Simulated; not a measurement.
## NbC (Fm-3m): converging λ and the resistivity

Aim: find which meshes, smearing and cutoff the coupling and resistivity of NbC (Fm-3m) need.

Method: DFT PBE, scalar-relativistic, plane waves, PAW.

The experiments to compare with:

“Superconductivity and topological aspects of the rock-salt carbides NbC and TaC” (2020, arxiv:2006.02321) reports for NbC, by specific heat (pressed powder pellet): Sommerfeld coefficient γ (normal-state electronic specific-heat coefficient) 3 ± 0.4 mJ/(mol K²).

### 1. The structure

Symmetry: Fm-3m, No. 225, cubic system. The conventional cell has a = 4.469 Å, b = 4.469 Å, c = 4.469 Å, α = 90.00°, β = 90.00°, γ = 90.00°. Nearest to Nb lie 6 C at 2.23 Å. C has 6 Nb at 2.23 Å nearest. Farther neighbours are not listed.

### 2. Relaxing cell and atoms

Lattice constant and positions set the bands and the force constants, so the cell is relaxed first.

Input file input.yaml:

```yaml
crystal:
  lattice:
    - [0.0, 2.23455, 2.23455]
    - [2.23455, 0.0, 2.23455]
    - [2.23455, 2.23455, 0.0]
  atoms:
    - { symbol: Nb, position: [0.0, 0.0, 0.0] }
    - { symbol: C, position: [0.5, 0.5, 0.5] }
kpoints:
  mp_grid: { grid: [12, 12, 12] }
hamiltonian:
  xc: pbe
scf:
  occupations: { method: gaussian, width: 0.1 }
output:
  forces: true
  stress: true
  eigenvalues: true
relax:
  adjacent_minimum: "off"
  f_tol: 0.005
  max_steps: 80
  cell: { stress_tol: 0.05 }
```

On the command line:

```bash
$ dft run input.yaml --threads 4 --pin off --max-ram 10240MiB --backend cpu --events-out ev --progress --plain --runs-dir out
```

Numbers of over 12 decimals in the logs are rounded to 6 here.

The program printed:

```text
[the first part of the log is left out]
  E_hartree    = 214.964873
  E_xc         = -224.984802
  E_vxc        = -274.410212  (∫ρ·V_xc dr)
  E_paw        = -3171.281231  (= ΣΔE_a)
  E_vpaw       = -112.404359  (= ΣTr[D̂ρ^β])
  E_aug_tail   = 0.000018  (compensation charges beyond the density's cutoff)
  E_ewald      = -1543.407513
  E_smearing   = -0.007062  (= −TS)
  E_closure    = 0.000000  (closes the sum)
  Σ components = -4804.310824   (vs F -4804.310824, Δ=0.00e0)
--- Forces (eV/Å), atoms counted from 1 ---
  atom   1  Nb    -0.00000000     0.00000000    -0.00000000
  atom   2  C      0.00000000    -0.00000000     0.00000000
  max |Σ_I F_I| component: 2.60e-29 eV/Å
--- Stress (GPa, compression-positive) ---
       -0.009704      -0.000000      -0.000000
       -0.000000      -0.009704      -0.000000
       -0.000000      -0.000000      -0.009704
  P = ⅓ Tr σ = -0.0097 GPa (-0.097 kbar)
--- Band table (eV; the first three rows and the last of 72) ---
  k-point 0: bands = ["-37.1771", "-12.9058", "-12.9058", "-12.9058", "5.1931", "17.2830", "17.2830", "17.2830", "18.3533", "18.3533", "18.3533", "18.9193", "18.9193"]
  k-point 1: bands = ["-37.1703", "-12.9635", "-12.9112", "-12.9112", "5.3657", "16.5509", "16.8889", "16.8889", "17.7432", "17.7432", "18.7481", "20.2664", "20.2664"]
  k-point 2: bands = ["-37.1518", "-13.1184", "-12.9258", "-12.9258", "5.8562", "15.2827", "15.7655", "15.7655", "18.1076", "18.1076", "19.2185", "22.0168", "22.0168"]
  k-point 71: bands = ["-37.0408", "-13.4021", "-13.4021", "-13.1979", "7.3246", "13.9793", "14.2208", "14.2208", "20.0892", "20.0892", "21.7588", "23.6950", "23.8595"]
--- Relaxed structure (3 steps of the walk, 3 accepted, 1 SCFs on fresh bases) ---
  F+E_penalty+E_count = -4804.31082364 eV   max|allowed force component| = 1.854e-29 eV/Å   (the final SCF, on the basis selected at the relaxed cell)
  cell:  # Å, volume = 22.5608 Å³
    - [0, 2.242719, 2.242719]
    - [2.242719, 0, 2.242719]
    - [2.242719, 2.242719, 0]
  atoms:
    - { symbol: Nb, position: [0, 0, 0] }
    - { symbol: C, position: [0.500000, 0.500000, 0.500000] }
```

The job ended after 1.2 s (4 threads of Intel Xeon Platinum 8559C (Emerald Rapids), shared host; peak memory 0.39 GiB).

Relaxation path:

```tsv
step	energy less that of the first step (eV)	largest force component (eV/Å)	pressure (GPa)	volume (Å³)
1	0.0000	0.0000	3.35	22.32
2	-0.0014	0.0000	-1.61	22.68
3	-0.0022	0.0000	-0.03	22.56
4	-0.0025	0.0000	-0.01	22.56
```

The log counts 1 steps on a newly chosen plane-wave basis, not all of them marked here; energy and pressure can jump at such steps.

```tsv
conventional cell, symmetrised	before	after	change
a (Å)	4.469	4.485	+0.4 %
b (Å)	4.469	4.485	+0.4 %
c (Å)	4.469	4.485	+0.4 %
volume (Å³/atom)	11.16	11.28	+1.1 %
```

Final coordinates:

```
Nb C
1.0
     0.00000    2.24272    2.24272
     2.24272    0.00000    2.24272
     2.24272    2.24272    0.00000
Nb C
1 1
Cartesian
  0.0000 0.0000 0.0000
  2.2427 2.2427 2.2427
```

This step gave:

| Quantity | Value |
| --- | --- |
| pressure | -0.009704 GPa |
| volume per atom | 11.28 Å³ |
| metallic on mesh | yes |
| gap on the k-mesh | 0 eV |

The largest force is now zero by symmetry and the largest stress component 0.0097 GPa, small enough for phonons.

### 3. Coupling and resistivity: k mesh 12×12×12

The k mesh carries the ground state and the response; it alone departs from the middle rung (q 3×3×3, k 9×9×9, scattering 12×12×12, Methfessel–Paxton 0.2 eV or Gaussian 0.15 eV for a magnet, default cutoff).

Input file input.yaml:

```yaml
crystal:
  lattice:
    - [0.0, 2.2427187139, 2.2427187139]
    - [2.2427187139, 0.0, 2.2427187139]
    - [2.2427187139, 2.2427187139, 0.0]
  atoms:
    - { symbol: Nb, position: [0.0, 0.0, 0.0] }
    - { symbol: C, position: [0.5, 0.5, 0.5] }
kpoints:
  mp_grid: { grid: [12, 12, 12] }
hamiltonian:
  xc: pbe
scf:
  occupations: { method: methfessel_paxton, width: 0.2 }
output:
  eigenvalues: true
phonons:
  method: dfpt
  qmesh: [3, 3, 3]
  temperatures: { t_max: 1000, t_step: 50 }
  qpath:
    path:
      - [[0.0, 0.0, 0.0], [0.5, 0.0, 0.5], [0.625, 0.25, 0.625]]
      - [[0.375, 0.375, 0.75], [0.0, 0.0, 0.0], [0.5, 0.5, 0.5], [0.5, 0.25, 0.75], [0.5, 0.0, 0.5]]
    npoints: 10
  electrical_resistivity:
    mesh: [12, 12, 12]
    temperatures: [20.0, 50.0, 80.0, 100.0, 150.0, 200.0, 273.0, 300.0, 400.0, 500.0, 600.0, 800.0]
  superconductivity: { mesh: [12, 12, 12], eliashberg_equations: false }
```

The program printed:

```text
[...]
Crystal: 2 atoms, lattice volume = 22.561 Å³
Basis set: ecut = 420 eV, 459 PW (Γ), exchange–correlation on 48×48×48 points (8 copies of the dense FFT grid, shifted against one another)
Bands: 13, of which v1, the nominal top of the filled ones, is band 9 counted from 1 (8 counted from 0)
Symmetry: 48 space group operations
k-points: 72 of 1728
[...]
SCF iter   1: F=—  HF=-4804.310604 eV  |F-HF|=—  |Δ(HF+E_count)|=         —  Δρ=4.49e-3  dr2=5.74e-3  ethr=1.77e-3  ⟨swp⟩=5.1  Hψ=10682  notcnv=0  defer=3
automatic band count: the SCF goes on with 17 bands, as 13 were too few: the levels above may hold too much charge
[...]
SCF iter   2: F=—  HF=-4804.310027 eV  |F-HF|=—  |Δ(HF+E_count)|=   5.77e-4  S|Δr|=    0.00e0  Δρ=3.30e-3  dr2=3.27e-3  ethr=3.38e-5  ⟨swp⟩=1.0  Hψ=1803  notcnv=0  defer=3
[...]
SCF iter   8: F=-4804.309378 eV  HF=-4804.309378 eV  |F-HF|=9.09e-13  |Δ(HF+E_count)|=  7.28e-12  S|Δr|=    0.00e0  Δρ=8.53e-8  dr2=1.49e-12  ethr=1.00e-12  ⟨swp⟩=8.1  Hψ=5132  notcnv=0
SCF 1 converged in 8 iterations: F = -4804.309378 eV  dr2 = 1.49e-12
[...]
phonons: the bands overlap, so this run is a metal and interpolates without the dipole-dipole term. If the crystal is really an insulator or semiconductor, its LO-TO splitting is missing
NSCF: frozen V_eff on 72 k-points
[...]
DFPT response loops at q = (0, 0, 0) (fractional): preconditioner auto → Kerker (q_TF=auto, 2.603 Å⁻¹) (partly filled bands, converged f_vac=0.000); β = 1.00, the filter's whole step (`scf.mixing.beta` (0.50) is not read by the response loops under this deck's `scf.mixing.preconditioner`; to damp them name `kerker` or `kerker_dos`, under which they read `scf.mixing.beta`, and type it under 1.00, their step now; both keys bind the ground state too); Broyden in place of MSR1
[...]
Bands: 17, of which v1, the nominal top of the filled ones, is band 9 counted from 1 (8 counted from 0)
SCF iter   1: F=—  HF=-4804.310604 eV  |F-HF|=—  |Δ(HF+E_count)|=         —  Δρ=4.49e-3  dr2=5.74e-3  ethr=1.77e-3  ⟨swp⟩=5.1  Hψ=5943  notcnv=0  defer=3
[...]
SCF iter   8: F=-4804.309378 eV  HF=-4804.309378 eV  |F-HF|=9.09e-13  |Δ(HF+E_count)|=  7.28e-12  S|Δr|=    0.00e0  Δρ=8.58e-8  dr2=1.50e-12  ethr=1.00e-12  ⟨swp⟩=2.0  Hψ=2074  notcnv=0
SCF 2 converged in 8 iterations: F = -4804.309378 eV  dr2 = 1.50e-12
[...]
SCF converged after 8 iterations
Stability not checked: this state was not tested for a lower state beside it, because cold or Methfessel-Paxton smearing, or corrected tetrahedra, fill the levels in a way that the test cannot read (fill_not_monotonic; see scf.lower_state_search)
Free energy (F): -4804.309378 eV
[...]
Internal energy: -4804.304201 eV  (E = F + TS)
E sigma→0 (E₀):  -4804.308084 eV
Entropy (-TS):   -0.005178 eV (-2.589 meV/atom)
Fermi energy:    18.597966 eV
[...]
--- Band table (eV; the first three rows and the last of 72) ---
  k-point 0: bands = [... 5 lower, 17.2830, 17.2830, 17.2830, 18.3532, 18.3532, 18.3532, 18.9194, 18.9194, ... 4 higher]
  k-point 1: bands = [... 5 lower, 16.5509, 16.8889, 16.8889, 17.7432, 17.7432, 18.7481, 20.2664, 20.2664, ... 4 higher]
  k-point 2: bands = [... 5 lower, 15.2827, 15.7654, 15.7654, 18.1076, 18.1076, 19.2184, 22.0168, 22.0168, ... 4 higher]
  k-point 71: bands = [... 5 lower, 13.9793, 14.2208, 14.2208, 20.0892, 20.0892, 21.7589, 23.6951, 23.8596, ... 4 higher]
--- Phonons (Γ-DFPT): 2 representative perturbations + reference (Σ response iterations 8) ---
  ASR residual: 6.016e-5 → 0.000e0 eV/Å²; symmetrization residual: 2.045e-7 eV/Å²
  ASR residual per site (eV/Å²): 4.43e-5 6.02e-5
  Γ frequencies (cm⁻¹): 0.00 0.00 0.00 519.61 519.61 519.61
--- Phonons (arbitrary-q DFPT): 4 irreducible q on the 3×3×3 mesh ---
  q = [0.0000, 0.0000, 0.0000] (star 1, of the zone-centre solve; hermiticity 3.87e-8, symmetrization 2.29e-14): -0.00 0.00 0.00 519.61 519.61 519.61
  q = [0.0000, 0.0000, 0.3333] (star 8, 2 solved perturbations on 936 of 1728 k-point pairs; hermiticity 1.22e-8, symmetrization 2.72e-13): 136.67 136.67 219.64 553.48 553.48 613.77
  q = [0.0000, 0.3333, 0.3333] (star 6, 4 solved perturbations in 1608 linear systems a pass and spin channel, the states on 510 of 1728 k-point pairs; hermiticity 2.71e-8, symmetrization 1.65e-12): 101.81 181.23 181.23 510.89 510.89 554.24
[...]
sum rule: each row above includes the acoustic sum rule's correction from the zone centre's row sums; it moved no ω² by more than (1.17 cm⁻¹)²
  mesh force constants: q→R imaginary residual 1.57e-16; ASR residual 6.016e-5 → 0.000e0 eV/Å²; symmetrization residual 1.066e-14 eV/Å²
  interpolated dispersion: 62 rows × 6 modes
  density of states and harmonic sums: on the 24×24×24 q-mesh, interpolated from the force constants of a 3×3×3 supercell (no non-analytic term)
  largest difference from the sums on the solved wave vectors: F 1.97e-2 eV, S 2.92e-5 and C_V 9.56e-6 eV/K
  zero-point energy: 0.133648 eV/cell   skipped modes (ω ≤ 0): 3   left out of the sums: 3.62e-5 of the cell's modes: C_V's classical limit lies that fraction below 3 k_B per atom; for a crystal, a wire or a layer, F and S can be off by more, and a phonons.interpolated_qmesh denser along its periods is the remedy for the sampling
--- Electrical resistivity: potentials and phonons of a 3×3×3 supercell ---
  scattering by harmonic phonons alone, with no dipole-dipole term; scattering by other electrons, impurities, surfaces and spin disorder is left out, and so is spin–orbit coupling
  the resistivity is that of a variational response, whose dependence on the energy is improved iteratively
  at the Fermi level of each mesh (of a tensor a third of its trace):
           mesh   spin    states/(eV spin)  plasma energy (eV)         λ      λ_tr    ħω_log (meV)
       12×12×12                     0.3693              7.3295    0.8498    1.1084          26.522
          6×6×6                     0.3330              6.6457    0.7268    0.9461          26.379
          3×3×3                     0.2935              6.7809    0.6051    0.6651          25.217
  resistivity on the deck's mesh, µΩ·cm:
     T (K)       trace/3  mesh converged            xx            yy            zz    lowest order   relaxation time
     20.00     1.2481e-3              no     1.2481e-3     1.2481e-3     1.2481e-3       6.0596e-3         1.6731e-3
     50.00     3.8637e-1              no     3.8637e-1     3.8637e-1     3.8638e-1       7.9979e-1         3.8028e-1
     80.00      2.1317e0              no      2.1317e0      2.1317e0      2.1317e0        2.8426e0          1.7446e0
    100.00      3.7264e0              no      3.7264e0      3.7264e0      3.7264e0        4.4301e0          2.9280e0
    150.00      7.9098e0              no      7.9098e0      7.9098e0      7.9098e0        8.6038e0          6.1136e0
    200.00      1.2165e1              no      1.2165e1      1.2165e1      1.2165e1        1.2948e1          9.4600e0
    273.00      1.8477e1              no      1.8477e1      1.8477e1      1.8477e1        1.9413e1          1.4501e1
    300.00      2.0812e1              no      2.0812e1      2.0812e1      2.0812e1        2.1805e1          1.6375e1
    400.00      2.9361e1              no      2.9361e1      2.9361e1      2.9361e1        3.0585e1          2.3253e1
    500.00      3.7737e1              no      3.7737e1      3.7737e1      3.7737e1        3.9218e1          3.0000e1
    600.00      4.5969e1              no      4.5969e1      4.5969e1      4.5969e1        4.7724e1          3.6637e1
    800.00      6.2129e1              no      6.2129e1      6.2129e1      6.2129e1        6.4461e1          4.9691e1
  mean free path at 20 K (of a tensor a third of its trace): 68417 nm by what each carries, 58656 by the Fermi surface alone
  Hall coefficient in a weak field at 20 K (a third of the trace): -9.453e-11 m³/C (as a tensor it moves by 22.7 % between the two finest meshes); by each state's relaxation time: -9.690e-11 m³/C; by a constant relaxation time: -8.638e-11 m³/C
[...]
the resistivity times a path that all electrons share, by the Fermi surface of the deck's mesh alone (a third of the trace): 7.321e-16 Ω·m²
  not converged in the mesh (λ; λ_tr; the resistivity at 20 K by 17.27 %; the resistivity at 50 K by 5.10 %; the resistivity at 80 K by 5.16 %; the resistivity at 100 K by 5.15 %; the resistivity at 150 K by 5.06 %; the resistivity at 200 K by 4.84 %; the resistivity at 273 K by 4.57 %; the resistivity at 300 K by 4.52 %; the resistivity at 400 K by 4.49 %; the resistivity at 500 K by 4.70 %; the resistivity at 600 K [...]
  vibrations of 27 cells: unjudged by the run; compare a larger repeat
  the changes of the potential over all sites missed a rigid shift's by 0.00 % (the site terms' by 0.02 %)
  at the force constants' own smearing the fine mesh and the k-points of their solves give squared frequencies that differ by 51.8 % of the larger at the most, at (0, 0.3333, 0.3333)
--- Superconductivity: potentials and phonons of a 3×3×3 supercell ---
  pairing by harmonic phonons, in the closed forms alone; spin fluctuations are left out, and so is spin–orbit coupling
           mesh         λ    ħω_log (meV)  μ* declared at (meV)
       12×12×12    0.8498          26.522               38.186
          6×6×6    0.7268          26.379               37.631
          3×3×3    0.6051          25.217               35.171
  λ by the species' shares of the modes' patterns: Nb 0.6552, C 0.1946
  transition temperature on the deck's mesh (K), isotropic and anisotropic, restricted to the Fermi surface (FSR) and over the full bandwidth (FBW), and the last with the density of states resolved in a narrower window:
        μ*   McMillan   Allen–Dynes      iso. FSR      iso. FBW    aniso. FSR    aniso. FBW  narrow window
      0.08     18.233        19.398             -             -             -             -              -
      0.10     16.239        17.173             -             -             -             -              -
      0.12     14.310        15.057             -             -             -             -              -
      0.13     13.374        14.040             -             -             -             -              -
      0.14     12.459        13.052             -             -             -             -              -
      0.16     10.696        11.163             -             -             -             -              -
      0.20      7.489         7.769             -             -             -             -              -
  not judged without the Eliashberg equations: between neighbouring meshes, the two finest first, λ moves by 14.47 % and 16.76 %
  vibrations of 27 cells: unjudged by the run; compare a larger repeat
[...]
```

Run time: 70 s. Hardware: 4 threads; peak memory 2.2 GiB.

The column dr2 measures how far the density is from self-consistency, as an energy; F and HF (Harris–Foulkes) agree once it is small.

Numbers from this step:

- zero point energy: 0.1336 eV/cell
- share of imaginary modes in the plain interpolation between solved wavevectors: 0
- highest frequency, solved or plainly interpolated: 649.2 cm⁻¹
- Debye temperature (second moment): 761 K
- resistivity at 300 K: 20.81 μΩ cm
- coupling constant λ: 0.8498
- density of states at the Fermi level: 0.3693 states/eV a spin and cell
- log mean phonon energy ħω_log: 26.52 meV
- transport coupling constant λ_tr: 1.108, 1.108, 1.108 (xx, yy, zz)
- Drude plasma energy: 7.33, 7.33, 7.33 eV (xx, yy, zz)
- resistivity times mean free path: 7.321, 7.321, 7.321 × 10⁻¹⁶ Ω m² (xx, yy, zz)
- second-moment phonon energy ħω₂: 38.19 meV
- coupling λ by branch: 0.284, 0.212, 0.163, 0.0648, 0.057, 0.0696 (branches by rank of frequency)

Solved on the 3×3×3 mesh alone; all other wavevectors are interpolated. The phonon branches at the labelled points (cm⁻¹):

```tsv
point	branch 1	branch 2	branch 3	branch 4	branch 5	branch 6
Γ	0	0	0	520	520	520
halfway	89	174	174	515	515	566
X	156	164	164	505	505	506
halfway	164	168	174	510	519	519
U	152	173	206	520	551	553
jump to K	152	173	206	520	551	553
halfway	91	176	205	525	552	589
Γ	0	0	0	520	520	520
halfway	126	126	199	535	535	578
L	137	137	233	578	578	649
halfway	133	177	217	551	567	601
W	115	207	207	523	523	581
halfway	145	185	188	514	514	544
X	156	164	164	505	505	506
```

The phonon branches as a text plot (rows in cm⁻¹):

```
    636 |                                      ******
    609 |                    ***             **      **
    582 |                  **** **          *   ****** *****
    555 |   ******       ***   ** **       * ***    *****   **
    527 |*******  **   **********************           *******
    500 |       *********                                     ***
    473 |
    446 |
    419 |
    392 |
    365 |
    338 |
    311 |
    284 |
    257 |
    230 |                  *****              *********
    203 |                **     *           **         *******
    176 |      *******************         *         ***      ***
    149 |    **     *** ****      **      *   ********       ****
    122 |   *    ***        *       *      ***        *******
     95 |  ******            ********    **
     68 |                           **  **
     41 | *                          *  *
     14 |*                            **
         Γ           X  U|K            Γ         L        W     X
```

The Eliashberg function α²F has structure finer than the step of the table below, so its rows give means over 2.5 meV, whole bins alone (the curve runs from 0.312 to 79.4 meV). Peaks (meV: height): α²F 21.50: 0.571, 25.86: 0.746, 66.99: 0.666, 70.72: 1.21, 73.22: 0.605; α²F tr 18.38: 0.796, 25.86: 0.902, 70.72: 1.47, 73.22: 0.681.

Eliashberg function α²F against phonon energy; means over each step:

```tsv
phonon energy (meV)	α²F	α²F tr
2.5	6.5e-6	0
5.0	1.6e-4	2.6e-5
7.5	9.9e-4	2.6e-4
10.0	0.00227	7.7e-4
12.5	0.0320	0.0466
15.0	0.262	0.388
17.5	0.512	0.754
20.0	0.511	0.749
22.5	0.460	0.622
25.0	0.534	0.648
27.5	0.404	0.463
30.0	0.00519	0.00500
32.5	0	0
35.0	0	0
37.5	0	0
40.0	0	0
42.5	0	0
45.0	0	0
47.5	0	0
50.0	0	0
52.5	0	0
55.0	0	0
57.5	0	0
60.0	0	0
62.5	0	0
65.0	0.327	0.279
67.5	0.586	0.559
70.0	0.722	0.804
72.5	0.432	0.497
75.0	0.458	0.543
77.5	0.160	0.217
```

Resistivity, by row:

```tsv
T (K)	ρ_xx (μΩ cm)	ρ_yy	ρ_zz	ρ by Ziman's lowest order, mean	ρ by relaxation times, mean	within 2 % of the coarser mesh
20	0.001248	0.001248	0.001248	0.00606	0.001673	no
50	0.3864	0.3864	0.3864	0.7998	0.3803	no
80	2.132	2.132	2.132	2.843	1.745	no
100	3.726	3.726	3.726	4.43	2.928	no
150	7.91	7.91	7.91	8.604	6.114	no
200	12.16	12.16	12.16	12.95	9.46	no
273	18.48	18.48	18.48	19.41	14.5	no
300	20.81	20.81	20.81	21.81	16.37	no
400	29.36	29.36	29.36	30.59	23.25	no
500	37.74	37.74	37.74	39.22	30	no
600	45.97	45.97	45.97	47.72	36.64	no
800	62.13	62.13	62.13	64.46	49.69	no
```

Some points of the scattering mesh along the symmetry lines, up to three branches each (those of largest λ), at most 39 rows; the frequencies are those of the scattering step, which can differ from the solved and plainly interpolated ones; single rows converge slowly. Mode couplings:

```tsv
q1	q2	q3	branch	ħω (meV)	λ_q	half width (meV)
0.1667	0	0.1667	1	13.89	0.0604	0.0135
0.1667	0	0.1667	3	21.04	0.15	0.0769
0.1667	0	0.1667	6	73.95	0.0725	0.46
0.4167	0	0.4167	1	24.49	0.078	0.0543
0.4167	0	0.4167	2	24.49	0.078	0.0543
0.4167	0	0.4167	3	27.38	0.0767	0.0667
0.5833	0.1667	0.5833	1	24.11	0.124	0.0839
0.5833	0.1667	0.5833	2	26.43	0.115	0.0936
0.5833	0.1667	0.5833	6	70.02	0.0703	0.4
0.25	0.25	0.25	1	17.01	0.074	0.0248
0.25	0.25	0.25	2	17.01	0.074	0.0248
0.25	0.25	0.25	4	68.27	0.0673	0.364
0.4167	0.4167	0.4167	1	15.6	0.345	0.0974
0.4167	0.4167	0.4167	2	15.6	0.345	0.0974
0.4167	0.4167	0.4167	3	25.68	0.421	0.322
0.5	0.4167	0.5833	1	14.42	0.625	0.151
0.5	0.4167	0.5833	2	19.12	0.217	0.092
0.5	0.4167	0.5833	3	23.82	0.532	0.35
0.5	0.1667	0.6667	1	22.99	0.295	0.181
0.5	0.1667	0.6667	2	26.61	0.0735	0.0604
0.5	0.1667	0.6667	4	66.47	0.072	0.369
0.5	0	0.5	1	24.8	0.096	0.0685
0.5	0	0.5	2	24.8	0.096	0.0685
0.5	0	0.5	4	66.5	0.056	0.287
```

[end of part 1 of 6]

[Logs are printed without paths, hosts, clocks, repeated set-up lines and the standing remarks that a program may print on its own settings, such as how far it seeks lower states.]

[Hosts, paths, dates, database ids (printed as entryN), source tags and the programs' standing remarks are cut or masked in the printed files.]
